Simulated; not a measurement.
**Moving the knobs of a GW run on ZnSe (Stilleite)**

A base run on ZnSe (Stilleite), then changed inputs.

Method: G0W0 on PBE, plane waves, PAW; PAW set soft_1.

### Step 1. The structure

It takes space group F-43m (No. 216, cubic). Conventional cell: a = 5.668 Å, b = 5.668 Å, c = 5.668 Å, α = 90.00°, β = 90.00°, γ = 90.00°. Nearest to Zn lie 4 Se at 2.45 Å. Nearest to Se lie 4 Zn at 2.45 Å. Farther neighbours and most contacts between anions are not listed.

The cell and positions come from the Crystallography Open Database and are kept as given unless a step says otherwise.

### Step 2. The base run: 6×6×6 mesh, 103 empty bands, screening to 100 eV, PAW set soft_1 files

Now the one-shot GW correction: screening in the RPA, then the self-energy of the levels asked for. This step takes PAW set soft_1 files.

Input file input.yaml:

```yaml
crystal:
  lattice:
    - [0.0, 2.8338, 2.8338]
    - [2.8338, 0.0, 2.8338]
    - [2.8338, 2.8338, 0.0]
  atoms:
    - { symbol: Zn, position: [0.0, 0.0, 0.0] }
    - { symbol: Se, position: [0.25, 0.25, 0.25] }
kpoints:
  mp_grid: { grid: [6, 6, 6] }
hamiltonian:
  xc: pbe
  pseudopotentials: { kind: paw, paw: { folder: soft_1 } }
scf:
  occupations: { method: fixed }
gw:
  n_empty_bands: 103
  ecut_chi: 100
  qp_bands: [v2, c2]
  qp_kpoints: band_edges
  screening: { model: contour_deformation }
```

On the command line:

```
$ dft run input.yaml --threads 3 --pin off --max-ram 92160MiB --backend cuda --events-out ev --progress --plain --runs-dir out --devices 1 --max-vram 13GiB
```

Numbers of over 12 decimals in the logs are rounded to 6 here.

The log of the run:

```text
GPUs: using 1 of 1 available (devices: 1).
Engine: dft, x86_64-unknown-linux-gnu
Pseudopotentials: kind: paw
Pseudopotential: Zn, paw, valence charge 12, recommended cutoff 420 eV (normal), soft_1/Zn.paw
Pseudopotential: Se, paw, valence charge 16, recommended cutoff 420 eV (normal), soft_1/Se.paw
Functional definition: PBE
  parameter kappa = 0.804
  parameter beta = 0.066725
  exchange = pbe_x(kappa = kappa, mu = beta*pi^2/3)
  correlation = pbe_c(beta = beta)
device memory: the entry about to start is reckoned to put 0.5 GiB on a device that reports 48.2 GiB free (of which the cap on the GPU budget leaves the run 13.0 GiB)
GPU FFT provider: cuFFT
GPU libraries: cuBLAS 13.8.2, cuFFT 12.4.0, cuSOLVER 12.3.4
Crystal: 2 atoms, lattice volume = 45.513 Å³
Basis set: ecut = 420 eV, 893 PW (Γ)
Bands: 18, of which v1, the nominal top of the filled ones, is band 14 counted from 1 (13 counted from 0)
Symmetry: 24 space group operations
Space group: F-43m (ITA 216), of the structure as read, at distance tolerance 3.6e-5 Å
k-points: 16 of 216 (time reversal used)
Non-local potential: Zn, projectors of the file, l = 0: 2, l = 1: 2, l = 2: 3, l = 3: 1
Non-local potential: Se, projectors of the file, l = 0: 2, l = 1: 2, l = 2: 3, l = 3: 1
PAW form: soft (Blöchl's): semilocal exchange-correlation on the pseudo side does not see the compensation charge
PAW one-centre angular grid: Zn, 590 points (default); XC on 64 Gauss nodes
PAW one-centre angular grid: Se, 590 points (default); XC on 64 Gauss nodes
Initial density: superposition of atomic densities (chi_scale 0.1, normalization cell, long waves kept (reshape's long-wave potential 0.00 eV rms))
Initial wavefunctions: pseudopotential atomic-orbital guess
GPU buffer pool allocated for 19683 grid points (all kernels)
GPU transforms: local potential and band sums: pruned to the plane-wave sphere, on 25×27×27
Functional: x = pbe(κ = 0.804, μ = 0.219515), c = pbe(β = 0.066725)
SCF iter   1: F=—  HF=-8789.866734 eV  |F-HF|=—  |Δ(HF+E_count)|=         —  Δρ=6.16e-2  dr2=1.05e0  ethr=3.10e-3  ⟨swp⟩=4.5  Hψ=1409  notcnv=0  defer=24
preconditioner: auto → none  [insulator: Δε(μ)=1.156 eV  Ē_g=12.789 eV  n_scr=14 (ndim 8)  ℏωp=23.4 eV  f_vac=0.060  ε∞_Penn≈4.3]
SCF iter   2: F=—  HF=-8789.623626 eV  |F-HF|=—  |Δ(HF+E_count)|=   2.43e-1  Δρ=2.56e-2  dr2=1.98e-1  ethr=3.10e-3  ⟨swp⟩=3.0  Hψ=637  notcnv=0  defer=25
SCF iter   3: F=—  HF=-8789.537760 eV  |F-HF|=—  |Δ(HF+E_count)|=   8.59e-2  Δρ=1.23e-2  dr2=3.66e-2  ethr=7.07e-4  ⟨swp⟩=2.0  Hψ=580  notcnv=0  defer=28
SCF iter   4: F=—  HF=-8789.532202 eV  |F-HF|=—  |Δ(HF+E_count)|=   5.56e-3  Δρ=2.77e-3  dr2=2.01e-3  ethr=1.31e-4  ⟨swp⟩=2.0  Hψ=582  notcnv=0  defer=26
[...]
Fermi energy:    6.544767 eV
--- Per-component energies (eV) ---
  E_band       = -388.098897
  E_kinetic    = 258.372087
  E_local      = -4840.128192  (includes V_loc(G=0)·N_el)
  E_nonlocal   = 466.004617
  E_hartree    = 2238.884218
  E_xc         = -163.575035
  E_vxc        = -141.453279  (∫ρ·V_xc dr)
  E_paw        = -4028.146788  (= ΣΔE_a)
  E_vpaw       = -608.668046  (= ΣTr[D̂ρ^β])
  E_aug_tail   = -0.000658  (compensation charges beyond the density's cutoff)
  E_ewald      = -2720.942845
  E_smearing   = -0.000000  (= −TS)
  E_closure    = 0.000000  (closes the sum)
  Σ components = -8789.532596   (vs F -8789.532596, Δ=0.00e0)
--- Band table (eV; the first three rows and the last of 16) ---
  k-point 0: bands = [... 10 lower, 0.3713, 6.5448, 6.5448, 6.5448, 7.8279, 12.3510, 12.3510, 12.3510]
  k-point 1: bands = [... 10 lower, 0.3695, 4.6398, 6.2920, 6.2920, 9.0899, 12.4158, 12.7532, 12.7532]
  k-point 2: bands = [... 10 lower, 0.3777, 2.4879, 5.8639, 5.8639, 9.2213, 13.0263, 13.0263, 14.1075]
  k-point 15: bands = [... 10 lower, 0.6421, 1.8384, 3.9204, 3.9911, 11.0144, 11.3476, 14.8108, 15.1460]
--- G₀W₀: contour deformation, 7 samples at zero and on the imaginary axis and 3 off it, 216 q-points, 103 empty bands' worth ---
  eigenvalues of the whole cell's RPA ε∞ on this k-mesh (on a slab, of 1 + 4πα/V) = 8.5294, 8.5294, 8.5294; static W/v taken at q = 0 is 0.117242
  gw.qp_kpoints: band_edges: 9 of 16 stored k-points solved, in 1 pass; an edge of the gap read off the rows below is read off those points alone
    valence top: of the k-points left out ik 7 came nearest to being solved in a further pass, in band 14 (counted from 1, as in the quasiparticle table): it holds the edge there only if its correction is more favourable than any solved in that band by at least 0.900 eV; those differ by 0.101 eV
    conduction bottom: of the k-points left out ik 10 came nearest to being solved in a further pass, in band 15 (counted from 1, as in the quasiparticle table): it holds the edge there only if its correction is more favourable than any solved in that band by at least 1.797 eV; those differ by 0.473 eV
    ik  band        ε_KS         Σx   Σc(E_QP)       V_xc       Z   E_QP_lin       E_QP  E_QP is
     0    13      6.5448   -21.8076     2.2250   -18.8852  0.7644     5.8333     5.8474  root
     0    14      6.5448   -21.8076     2.2250   -18.8852  0.7644     5.8333     5.8474  root
     0    15      7.8279    -9.8091    -3.6043   -13.8307  0.7918     8.2489     8.2452  root
     0    16     12.3510    -6.9755    -4.3436   -11.6489  0.7730    12.6836    12.6808  root
     1    13      6.2920   -21.3509     2.2611   -18.3763  0.7629     5.5633     5.5786  root
     1    14      6.2920   -21.3509     2.2611   -18.3763  0.7629     5.5633     5.5786  root
     1    15      9.0899   -10.0160    -3.6780   -14.0974  0.7847     9.4969     9.4933  root
     1    16     12.4158    -7.6970    -4.3065   -12.3082  0.7705    12.7232    12.7206  root
[...]
12    13      4.3580   -18.3308     2.6219   -14.9110  0.7447     3.5356     3.5601  root
    12    14      4.3580   -18.3308     2.6219   -14.9110  0.7447     3.5356     3.5601  root
    12    15      9.5320    -7.0757    -3.5454   -10.6440  0.7955     9.5549     9.5549  root
    12    16     10.0068    -9.0050    -3.7658   -13.0760  0.7849    10.3141    10.3120  root
[key lines of the parts left out:]
SCF converged after 8 iterations
Free energy (F): -8789.532596 eV
```

The job ended after 20 s (1 × NVIDIA H100 80GB HBM3 (shared by 6 runs) with 3 threads of AMD EPYC 7R13 (Zen 3), shared host; peak memory 1.1 GiB; 25 s of CPU time).

The column dr2 measures how far the density is from self-consistency, as an energy; F and HF (Harris–Foulkes) agree once it is small.

Numbers from this step:

| Property | Result |
| --- | --- |
| bands summed | 117 |
| RPA ε∞ on this mesh (eigenvalues) | 8.529, 8.529, 8.529 |
| plane waves in the screening matrix | 113 |
| q-points in the mesh | 216 |
| G0W0 gap on the mesh | 2.398 eV |
| k of the valence top | 0, 0, 0 |
| k of the conduction bottom | 0, 0, 0 |
| starting gap on the mesh | 1.283 eV |
| Z at the valence top | 0.7644 |
| Z at the conduction bottom | 0.7918 |
| least direct G0W0 gap on the computed points | 2.398 eV |

The gap on the mesh goes from 1.28 eV to 2.40 eV, a correction of +1.11 eV. Between the two edge states, bare exchange in place of the xc potential would open the gap by 6.94 eV, and correlation takes back 5.83 eV.

### Step 3. Variant: potentials

Other atomic data (norm-conserving) test the pseudisation: the cutoff goes from 420 to 1170.09 eV and the valence electrons from 28 to 36, which opens shells that were frozen.

This step: G0W0 on PBE, plane waves, norm-conserving pseudopotentials.

input.yaml, as its differences from that of step 2:

```diff
@@ -12,3 +12,3 @@
   xc: pbe
-  pseudopotentials: { kind: paw, paw: { folder: soft_1 } }
+  pseudopotentials: { kind: nc }
 scf:
```

The log of the run:

```text
GPUs: using 1 of 1 available (devices: 1).
[...]
GPU FFT provider: cuFFT
GPU libraries: cuBLAS 13.8.2, cuFFT 12.4.0, cuSOLVER 12.3.4
Crystal: 2 atoms, lattice volume = 45.513 Å³
Basis set: ecut = 1170.089609 eV, 4111 PW (Γ)
Bands: 22, of which v1, the nominal top of the filled ones, is band 18 counted from 1 (17 counted from 0)
Symmetry: 24 space group operations
[...]
k-points: 16 of 216 (time reversal used)
[...]
GPU buffer pool allocated for 91125 grid points (all kernels)
[...]
SCF iter   1: F=—  HF=-8989.123203 eV  |F-HF|=—  |Δ(HF+E_count)|=         —  Δρ=9.38e-2  dr2=3.12e0  ethr=3.10e-3  ⟨swp⟩=5.0  Hψ=1388  notcnv=0  defer=26
[...]
SCF iter   8: F=-8987.947293 eV  HF=-8987.947293 eV  |F-HF|=6.51e-10  |Δ(HF+E_count)|=   3.85e-8  Δρ=1.90e-6  dr2=4.51e-10  ethr=2.78e-10  ⟨swp⟩=7.0  Hψ=1381  notcnv=0
SCF 1 converged in 8 iterations: F = -8987.947293 eV  dr2 = 4.51e-10
[...]
0    17      8.3869   -21.8018     2.2538   -18.8857  0.7650     7.7126     7.7246  root
     0    18      8.3869   -21.8018     2.2538   -18.8857  0.7650     7.7126     7.7246  root
     0    19      9.6748    -9.7727    -3.6140   -13.8030  0.7923    10.0947    10.0911  root
     0    20     14.2012    -6.9170    -4.3549   -11.6178  0.7736    14.5501    14.5470  root
     1    17      8.1349   -21.3453     2.2874   -18.3770  0.7635     7.4409     7.4541  root
     1    18      8.1349   -21.3453     2.2874   -18.3770  0.7635     7.4409     7.4541  root
     1    19     10.9381    -9.9794    -3.6829   -14.0711  0.7851    11.3506    11.3469  root
     1    20     14.2656    -7.6468    -4.3126   -12.2813  0.7713    14.5905    14.5875  root
[...]
12    17      6.2052   -18.3244     2.6326   -14.9100  0.7453     5.4008     5.4234  root
    12    18      6.2052   -18.3244     2.6326   -14.9100  0.7453     5.4008     5.4234  root
    12    19     11.3780    -7.0608    -3.5435   -10.6393  0.7959    11.4130    11.4130  root
    12    20     11.8551    -8.9472    -3.7732   -13.0330  0.7854    12.1699    12.1678  root
[key lines of the parts left out:]
SCF converged after 8 iterations
Free energy (F): -8987.947293 eV
Fermi energy:    8.386867 eV
```

It took 21 s on 1 × NVIDIA H100 80GB HBM3 (shared by 6 runs) with 3 threads; peak memory 1.2 GiB.

The G0W0 gap on the mesh is 2.367 eV.

Against the base:

```tsv
setting	base	variant
files	PAW set soft_1	norm-conserving
```

```tsv
quantity	variant	base
starting gap on the mesh	1.288	1.283
G0W0 gap on the mesh	2.367	2.398
least direct G0W0 gap on the computed points	2.367	2.398
Z at the valence top	0.765	0.764
Z at the conduction bottom	0.792	0.792
```

### Step 4. Variant: potentials

This step: G0W0 on PBE, plane waves, PAW.

input.yaml, as its differences from that of step 3:

```diff
@@ -12,3 +12,3 @@
   xc: pbe
-  pseudopotentials: { kind: nc }
+  pseudopotentials: { kind: paw, source: dft }
 scf:
```

The log of the run:

```text
GPUs: using 1 of 1 available (devices: 1).
[...]
GPU FFT provider: cuFFT
GPU libraries: cuBLAS 13.8.2, cuFFT 12.4.0, cuSOLVER 12.3.4
Crystal: 2 atoms, lattice volume = 45.513 Å³
Basis set: ecut = 660 eV, 1807 PW (Γ)
Bands: 22, of which v1, the nominal top of the filled ones, is band 18 counted from 1 (17 counted from 0)
Symmetry: 24 space group operations
[...]
k-points: 16 of 216 (time reversal used)
[...]
GPU buffer pool allocated for 46656 grid points (all kernels)
[...]
SCF iter   1: F=—  HF=-12954.789478 eV  |F-HF|=—  |Δ(HF+E_count)|=         —  Δρ=9.96e-2  dr2=3.19e0  ethr=3.10e-3  ⟨swp⟩=5.0  Hψ=1317  notcnv=0  defer=26
[...]
SCF iter   8: F=-12953.675046 eV  HF=-12953.675046 eV  |F-HF|=3.97e-9  |Δ(HF+E_count)|=   1.17e-6  Δρ=3.41e-6  dr2=3.31e-9  ethr=2.78e-10  ⟨swp⟩=4.4  Hψ=1459  notcnv=0
SCF 1 converged in 8 iterations: F = -12953.675046 eV  dr2 = 3.31e-9
[...]
0    17      8.1494   -21.8075     2.2381   -18.8870  0.7649     7.4540     7.4670  root
     0    18      8.1494   -21.8075     2.2381   -18.8870  0.7649     7.4540     7.4670  root
     0    19      9.4381    -9.7807    -3.6152   -13.7980  0.7923     9.8434     9.8401  root
     0    20     13.9587    -6.9802    -4.3459   -11.6579  0.7737    14.2933    14.2905  root
     1    17      7.8971   -21.3513     2.2729   -18.3789  0.7634     7.1833     7.1975  root
     1    18      7.8971   -21.3513     2.2729   -18.3789  0.7634     7.1833     7.1975  root
     1    19     10.7006    -9.9918    -3.6865   -14.0694  0.7851    11.0949    11.0916  root
     1    20     14.0252    -7.6936    -4.3102   -12.3070  0.7713    14.3309    14.3283  root
[...]
12    17      5.9657   -18.3330     2.6236   -14.9155  0.7452     5.1483     5.1718  root
    12    18      5.9657   -18.3330     2.6236   -14.9155  0.7452     5.1483     5.1718  root
    12    19     11.1362    -7.0771    -3.5419   -10.6487  0.7959    11.1659    11.1659  root
    12    20     11.6137    -8.9874    -3.7685   -13.0533  0.7855    11.9131    11.9112  root
[key lines of the parts left out:]
SCF converged after 8 iterations
Free energy (F): -12953.675046 eV
Fermi energy:    8.149359 eV
```

It took 13 s on 1 × NVIDIA H100 80GB HBM3 (shared by 6 runs) with 3 threads; peak memory 1.1 GiB; 15 s of CPU time.

The G0W0 gap on the mesh is 2.373 eV.

Against the base:

```tsv
setting	base	variant
files	PAW set soft_1	hard PAW
```

```tsv
quantity	variant	base
starting gap on the mesh	1.289	1.283
G0W0 gap on the mesh	2.373	2.398
least direct G0W0 gap on the computed points	2.373	2.398
Z at the valence top	0.765	0.764
Z at the conduction bottom	0.792	0.792
```

### Step 5. Variant: frequency model

A plasmon pole stands in for the full frequency dependence of the screening; this run shows what that costs in accuracy.

This step: G0W0 on PBE, plane waves, PAW; PAW set soft_1.

input.yaml, the sections that differ from step 4:

```yaml
hamiltonian:
  xc: pbe
  pseudopotentials: { kind: paw, paw: { folder: soft_1 } }
gw:
  n_empty_bands: 103
  ecut_chi: 100
  qp_bands: [v2, c2]
  qp_kpoints: band_edges
  screening: { model: godby_needs }
# crystal, kpoints, scf: as in step 4
```

The log of the run:

```text
GPUs: using 1 of 1 available (devices: 1).
[...]
GPU FFT provider: cuFFT
GPU libraries: cuBLAS 13.8.2, cuFFT 12.4.0, cuSOLVER 12.3.4
Crystal: 2 atoms, lattice volume = 45.513 Å³
Basis set: ecut = 420 eV, 893 PW (Γ)
Bands: 18, of which v1, the nominal top of the filled ones, is band 14 counted from 1 (13 counted from 0)
Symmetry: 24 space group operations
[...]
k-points: 16 of 216 (time reversal used)
[...]
GPU buffer pool allocated for 19683 grid points (all kernels)
[...]
SCF iter   1: F=—  HF=-8789.866734 eV  |F-HF|=—  |Δ(HF+E_count)|=         —  Δρ=6.16e-2  dr2=1.05e0  ethr=3.10e-3  ⟨swp⟩=4.5  Hψ=1409  notcnv=0  defer=24
[...]
SCF iter   8: F=-8789.532596 eV  HF=-8789.532596 eV  |F-HF|=3.05e-8  |Δ(HF+E_count)|=   1.12e-7  Δρ=1.25e-5  dr2=3.89e-8  ethr=3.57e-10  ⟨swp⟩=3.2  Hψ=1226  notcnv=0
SCF 1 converged in 8 iterations: F = -8789.532596 eV  dr2 = 3.89e-8
[...]
0    13      6.5448   -21.8076     2.2135   -18.8852  0.7934     5.8330     5.8359  root
     0    14      6.5448   -21.8076     2.2135   -18.8852  0.7934     5.8330     5.8359  root
     0    15      7.8279    -9.8091    -3.5891   -13.8307  0.8155     8.2614     8.2604  root
     0    16     12.3510    -6.9755    -4.3426   -11.6489  0.8091    12.6826    12.6818  root
     1    13      6.2920   -21.3509     2.2427   -18.3763  0.7930     5.5570     5.5602  root
     1    14      6.2920   -21.3509     2.2427   -18.3763  0.7930     5.5570     5.5602  root
     1    15      9.0899   -10.0160    -3.6594   -14.0974  0.8109     9.5128     9.5119  root
     1    16     12.4158    -7.6970    -4.2897   -12.3082  0.8076    12.7381    12.7374  root
[...]
12    13      4.3580   -18.3308     2.5395   -14.9110  0.7868     3.4719     3.4776  root
    12    14      4.3580   -18.3308     2.5395   -14.9110  0.7868     3.4719     3.4776  root
    12    15      9.5320    -7.0757    -3.5830   -10.6440  0.8213     9.5173     9.5173  root
    12    16     10.0068    -9.0050    -3.7723   -13.0760  0.8126    10.3061    10.3055  root
[key lines of the parts left out:]
SCF converged after 8 iterations
Free energy (F): -8789.532596 eV
Fermi energy:    6.544767 eV
```

The job ended after 17 s (1 × NVIDIA H100 80GB HBM3 (shared by 6 runs) with 3 threads; peak memory 1.2 GiB).

The G0W0 gap on the mesh is 2.425 eV.

Against the base:

```tsv
setting	base	variant
frequency model	contour deformation	plasmon pole
```

```tsv
quantity	variant	base
starting gap on the mesh	1.283	1.283
G0W0 gap on the mesh	2.425	2.398
least direct G0W0 gap on the computed points	2.425	2.398
Z at the valence top	0.793	0.764
Z at the conduction bottom	0.816	0.792
```

### Step 6. Results

```
base            : 2.40 eV, 20 s
potentials      : 2.37 eV, 21 s
potentials      : 2.37 eV, 13 s
frequency model : 2.42 eV, 17 s
```

**Reading.** Potentials: the gap moves by −0.03 eV (the plane-wave cutoff goes from 420 to 1170.09 eV). Potentials: the gap moves by −0.02 eV (the plane-wave cutoff goes from 420 to 660 eV). Frequency model: the gap moves by +0.03 eV. All runs here use a coarse mesh and modest cutoffs; they test settings and are not final values. The many-body steps are scalar-relativistic: spin-orbit coupling is not in them.

[Paths, hosts, dates, memory and timing lines, banners, echoed tables and standing remarks are left out of the program output.]

[Logs are printed without paths, hosts, clocks, repeated set-up lines and the standing remarks that a program may print on its own settings, such as how far it seeks lower states.]

[Runs of the session that timed out or met a known fault of the program may be left out.]

[Cells called generated may have been cut or substituted from an entry of the Crystallography Open Database or the Materials Project.]

[Hosts, paths, dates, database ids (printed as entryN), source tags and the programs' standing remarks are cut or masked in the printed files.]
